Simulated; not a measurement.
# V_K in KF (Fm-3m), charge 0, part 2 of 2

How does the lattice of KF (Fm-3m) respond to V_K at charge 0, and which states lie at the filling edge? The model is a cell of 54 host atoms with 1 K taken out.

Plane-wave PAW DFT, PBEsol; relaxation and single points of a defect supercell.

So far: The structure; Relaxing the atoms, PBEsol.

## 3. Single point on the relaxed structure

Level of this step: plane-wave PAW DFT, PBEsol; single point of a neutral defect supercell on the structure relaxed with PBEsol; PAW set soft_1.

The relaxed structure is kept and the sampling changed to a 2×2×2 shifted mesh. This run also reports how far each state near the gap is spread, and the spin density at the nuclei.

The sampling is now a 2×2×2 shifted mesh.

q0_M1.point/input.yaml

```yaml
crystal:
  checkpoint: "../q0_M1.relax.run"
  host: checkpoint
basis:
  ecutwfc: 420
  xc_grid: 2
hamiltonian:
  xc: pbesol
  pseudopotentials: { kind: paw, paw: { folder: soft_1 }, xc_functional: pbe }
kpoints:
  mp_grid: { grid: [2, 2, 2], shift: [0.5, 0.5, 0.5] }
magnetization:
  spin_polarized: true
  initial_magnetization: 1
  spin_locking: { lock_magnetization: hard }
scf:
  occupations: { method: fermi_dirac, width: 0.01 }
  max_iter: 100
output:
  forces: true
  eigenvalues: true
  charged_corrections:
    epsilon: 2.02
    static_epsilon: 6.21
    defect_position: [0.666667, 0.666667, 0.333333]
  eigenstates: { localisation: true }
  populations: true
  efg: {}
checkpoint:
  read: "../q0_M1.relax.run"
  write: "../q0_M1.point.run"
  compress: false
  write_wavefunctions: false
  write_every: 100000
```

The run is started by

```bash
dft run input.yaml --threads 4 --pin off --max-ram 7536MiB --backend cpu --events-out ev --progress --plain --runs-dir out
```

Numbers of over 12 decimals in the logs are rounded to 6 here.

The log of the run:

```text
[...]
crystal.checkpoint: the structure is that of <dir>, a `relax` run, at its step 4: its result, under pbesol at a charge of 0 e; 53 atoms read, 0 with a starting moment; crystal.structure_sha256 for this input is
[...]
Crystal: 53 atoms, lattice volume = 1009.949 Å³
Basis set: ecut = 420 eV, 19795 PW (Γ), exchange–correlation on 160×160×160 points (8 copies of the dense FFT grid, shifted against one another)
Bands: 265, of which v1, the nominal top of the filled ones, is band 212 counted from 1 (211 counted from 0)
Symmetry: 1 space group operations
[...]
k-points: 4 of 8 (time reversal used)
[...]
Stability of the state it starts from, as read at its close in the collinear treatment: not read negative (Ritz values of 1 − χ₀K, real part plus size of imaginary part, from 1.1 to 1.3, by its mixing steps under no symmetry); [...]
Starting moments: Σ|m| = 1 μB on 53 of 53 sites; this step starts from the density that it was given
[...]
iter 1 solved again at ethr=2.68e-6 eV; its pass at ethr=3.10e-3 eV (dr2=1.13e-2 eV) is discarded
SCF iter   1: F=—  HF=-61093.992194 eV  |F-HF|=—  |Δ(HF+E_count)|=         —  Δρ=1.88e-3 (↑1.88e-5 ↓1.88e-3)  dr2=1.13e-2  dr2_m=8.21e-3  M=1.000 μB ∫|m|=1.046 μB  β_m=0.30  ethr=2.68e-6  ⟨swp⟩=11.1  Hψ=17287  notcnv=0  defer=2
[...]
spin=Collinear: Kerker preconditioning applied to the charge; magnetization (m = ρ↑ − ρ↓) channel mixes plain (no charge-response kernel on spin).
SCF iter   2: F=—  HF=-61093.992391 eV  |F-HF|=—  |Δ(HF+E_count)|=   1.97e-4  Δρ=1.56e-3 (↑1.22e-4 ↓1.56e-3)  dr2=1.39e-2  dr2_m=5.48e-3  M=1.000 μB ∫|m|=1.043 μB  β_m=0.38  ethr=2.67e-6  ⟨swp⟩=1.5  Hψ=2224  notcnv=0  defer=2
[...]
SCF iter  29: F=-61093.993477 eV  HF=-61093.993477 eV  |F-HF|=3.55e-9  |Δ(HF+E_count)|=   1.00e-9  Δρ=4.08e-7 (↑3.50e-7 ↓4.08e-7)  dr2=6.76e-9  dr2_m=4.23e-10  M=1.000 μB ∫|m|=1.043 μB  ethr=7.41e-12  ⟨swp⟩=2.0  Hψ=3372  notcnv=0
SCF 1 converged in 29 iterations: F = -61093.993477 eV  dr2 = 6.76e-9
[...]
SCF converged after 29 iterations
[...]
Magnetization: 1.0000 μB (212.0000 up, 211.0000 down)
Absolute magnetization: 1.0435 μB (∫|ρ↑−ρ↓|, with the PAW one-centre terms)
[...]
Per-site moments (μB) at R_I (Å): [(0.00119631, 1.032273), (0.027793, 1.095516), (-6.911899175729949e-5, 1.093343), [... 50 left out ...]
Free energy (F): -61093.993477 eV
[...]
Internal energy: -61093.973378 eV  (E = F + TS)
E sigma→0 (E₀):  -61093.983428 eV
Entropy (-TS):   -0.020099 eV (-0.379 meV/atom)
Fermi energy:    1.139061 (↑ 4.346942, ↓ 1.139061) eV
[...]
--- Forces (eV/Å), atoms counted from 1 ---
  atom   1  K      0.00324772    -0.00459419     0.00203021
  atom   2  F     -0.00088669     0.00032379    -0.00043801
  [... 6 atoms left out ...]
  atom   9  K     -0.00232402     0.00344878     0.00074245
  [... 18 atoms left out ...]
  atom  28  F     -0.00106179    -0.00372361    -0.00083509
  [... 3 atoms left out ...]
  atom  32  F     -0.00271004     0.00045035    -0.00226574
  [... 1 atom left out ...]
  atom  34  F     -0.00048273     0.00331621     0.00191851
  [... 2 atoms left out ...]
  atom  37  K     -0.00013709    -0.00422111     0.00186685
  [... 6 atoms left out ...]
  atom  44  F      0.00107465    -0.00213027    -0.00213005
  atom  45  K     -0.00249737    -0.00071125     0.00211046
  atom  46  F      0.00229210    -0.00050419     0.00350942
  [... 2 atoms left out ...]
  atom  49  K      0.00326504    -0.00289737    -0.00047824
  atom  50  F      0.00241230     0.00159358    -0.00113516
  [... 3 atoms left out ...]
  max |Σ_I F_I| component: 3.39e-6 eV/Å
--- PAW observables at the nuclei: V_zz in 10²¹ V/m², potentials from the cell's mean, atoms counted from 1 ---
  [... 16 lines on atoms farther from the defect left out ...]
  atom   9  K  V_zz =    -0.397584   η = 0.1924   by run symmetry: allowed
            electrostatic potential = -2064.036182 V   contact ρ = 34984.473529 e/Å³   contact ρ_s (e/Å³): all electrons -0.014842, valence -0.014584
  [... 36 lines on atoms farther from the defect left out ...]
  atom  28  F  V_zz =    +2.288513   η = 0.1554   by run symmetry: allowed
[...]
atom  32  F  V_zz =    +2.292510   η = 0.1551   by run symmetry: allowed
[...]
atom  34  F  V_zz =    +2.282530   η = 0.1545   by run symmetry: allowed
[...]
atom  37  K  V_zz =    -0.395265   η = 0.2255   by run symmetry: allowed
[...]
atom  44  F  V_zz =    +2.277930   η = 0.1546   by run symmetry: allowed
[...]
atom  45  K  V_zz =    -0.365091   η = 0.2609   by run symmetry: allowed
[...]
atom  46  F  V_zz =    +2.281809   η = 0.1564   by run symmetry: allowed
[...]
atom  49  K  V_zz =    -0.366078   η = 0.2580   by run symmetry: allowed
[...]
atom  50  F  V_zz =    +2.277665   η = 0.1554   by run symmetry: allowed
[...]
--- Band table (eV; the first three rows and the last of 8) ---
[...]
[... further k-points left out ...]
--- Löwdin populations: 53 sites ---
  site symbol       q [e]    m [muB]
     0      K      8.1418     0.0002
     1      F      7.7541     0.0286
  [... 6 atoms left out ...]
     8      K      8.1391    -0.0005
  [... 18 atoms left out ...]
    27      F      7.7146     0.0909
  [... 3 atoms left out ...]
    31      F      7.7145     0.0910
  [... 1 atom left out ...]
    33      F      7.7147     0.0907
  [... 2 atoms left out ...]
    36      K      8.1391    -0.0005
  [... 6 atoms left out ...]
    43      F      7.7148     0.0906
    44      K      8.1391    -0.0005
    45      F      7.7147     0.0908
  [... 2 atoms left out ...]
    48      K      8.1391    -0.0005
    49      F      7.7147     0.0907
  [... 3 atoms left out ...]
  spilling = 0.005000 (of n_electrons = 423.000000)
```

It took 4 min on 4 threads of Arm Neoverse V2, shared host; peak memory 5.2 GiB; 15 min of CPU time.

Under PBEsol at a 2×2×2 shifted mesh the largest force component on this structure is 0.01 eV/Å.

From eigenstates.tsv, first k-point; energies on the run's zero. The participation number counts the atoms that a state is spread over, of 53; bands count from 0.

```tsv
spin	band	energy (eV)	occupation	participation	largest share on	share
down	206	1.096	0.99	25.8	F50	0.05
down	207	1.097	0.98	19.3	F24	0.06
down	208	1.113	0.93	20.9	F34	0.09
down	209	1.113	0.93	21.1	F32	0.09
down	210	1.145	0.36	19.9	F34	0.08
down	211	1.145	0.36	19.6	F32	0.09
down	212	7.595	0.00	52.8	F28	0.02
down	213	8.912	0.00	52.2	F28	0.02
down	214	9.458	0.00	39.4	F32	0.05
down	215	9.575	0.00	48.1	F38	0.03
down	216	9.576	0.00	48.1	F14	0.03
up	206	1.046	1.00	14.5	F20	0.10
up	207	1.047	1.00	17.7	F8	0.09
up	208	1.047	1.00	17.9	F26	0.09
up	209	1.065	1.00	19.6	F20	0.07
up	210	1.091	1.00	20.9	F26	0.07
up	211	1.092	1.00	20.9	F16	0.07
up	212	7.589	0.00	52.8	F28	0.02
up	213	8.903	0.00	52.0	F28	0.03
up	214	9.438	0.00	38.4	F32	0.05
up	215	9.567	0.00	48.1	F38	0.03
up	216	9.568	0.00	48.1	F14	0.03
```

Valence electrons by atom (Löwdin), nearest atoms first, with the excess over far atoms of the same element, which can also hold differences between inequivalent host sites (the log counts sites from 0):

```tsv
atom	distance from the centre (Å)	electrons	excess
F44	2.84	7.715	-0.039
F32	2.84	7.715	-0.039
F28	2.85	7.715	-0.039
F50	2.85	7.715	-0.039
F46	2.85	7.715	-0.039
F34	2.85	7.715	-0.039
K49	3.69	8.139	-0.003
K37	3.69	8.139	-0.003
```

The largest moments in the atoms' spheres: F32 0.09, F28 0.09, F46 0.09, F34 0.09, F50 0.09, F44 0.09 μB.

Contact couplings A = (2/3) μ0 ge μB gN μN ρs / (2S h), for each element's most abundant magnetic isotope:

```tsv
atom	isotope	distance from the centre (Å)	contact spin density (e/Å³)	A (MHz)
F32	19F	2.84	0.0109	6.8
F28	19F	2.85	0.0109	6.8
F34	19F	2.85	0.0109	6.8
F46	19F	2.85	0.0109	6.8
F44	19F	2.84	0.0109	6.8
F50	19F	2.85	0.0109	6.8
F6	19F	7.96	0.00708	4.4
F24	19F	5.93	0.00376	2.3
F4	19F	5.93	0.00375	2.3
F2	19F	5.93	0.00373	2.3
```

From the caveats of place-levels on the PBEsol run of this state at a 2×2×2 shifted mesh, each cut to its opening words:

- charge 0 (1 μB): its alignment with the host at atomic sites is doubtful: the cell is too small to show whether the defect's potential has decayed: take a larger one

## 4. Summary of results

| Quantity | Value |
| --- | --- |
| charge | 0 |
| total moment | 1.00 μB, locked in the input |
| energy gained in the first finished relaxation of this state as set up | 0.59 eV, from the randomly displaced start |
| largest displacement from the ideal sites | 0.19 Å |
| atoms nearest to the centre | F 2.84, F 2.84, F 2.85, F 2.85, F 2.85, F 2.85 Å |
| states at the filling edge | filled in part |
| largest moment in an atom's sphere | 0.09 μB on F32; 5 others come within a tenth of that |

**Reading.** At charge 0 the cell relaxes by 0.59 eV from its start (a figure that depends in part on that start) in its first finished relaxation; after the last one (PBEsol) atoms stand up to 0.19 Å from the ideal sites. place-levels (PBEsol) holds charge 0 at 1 μB, and puts (+1/0) at 0.00 eV (with band filling) and (0/−1) at 0.31 eV above the valence top, with a gap of 6.15 eV. The energy fell by 0.593 eV from the randomly displaced start; against the sites as typed, F50 ends farthest off, by 0.19 Å, once the mean shift is taken out. Under PBEsol at a 2×2×2 shifted mesh, some levels at the filling edge are filled in part, under a smearing of 0.01 eV. Under PBEsol the spin or a carrier reads as spread out; as far as it is, those hyperfine couplings shrink as the cell grows and aren't those of a centre alone. What this leaves open: PBEsol makes the gap too small and tends to spread out bound carriers.

[Logs are printed without paths, hosts, clocks, repeated set-up lines and the standing remarks that a program may print on its own settings, such as how far it seeks lower states.]

[Hosts, paths, dates, database ids (printed as entryN), source tags and the programs' standing remarks are cut or masked in the printed files.]

[A defect's name tells the site on which it was built; relaxed atoms can leave that site.]

[For some hosts the program warned that the k-mesh of the response run may be too coarse for force constants and the static dielectric constant; such warnings are not shown here.]
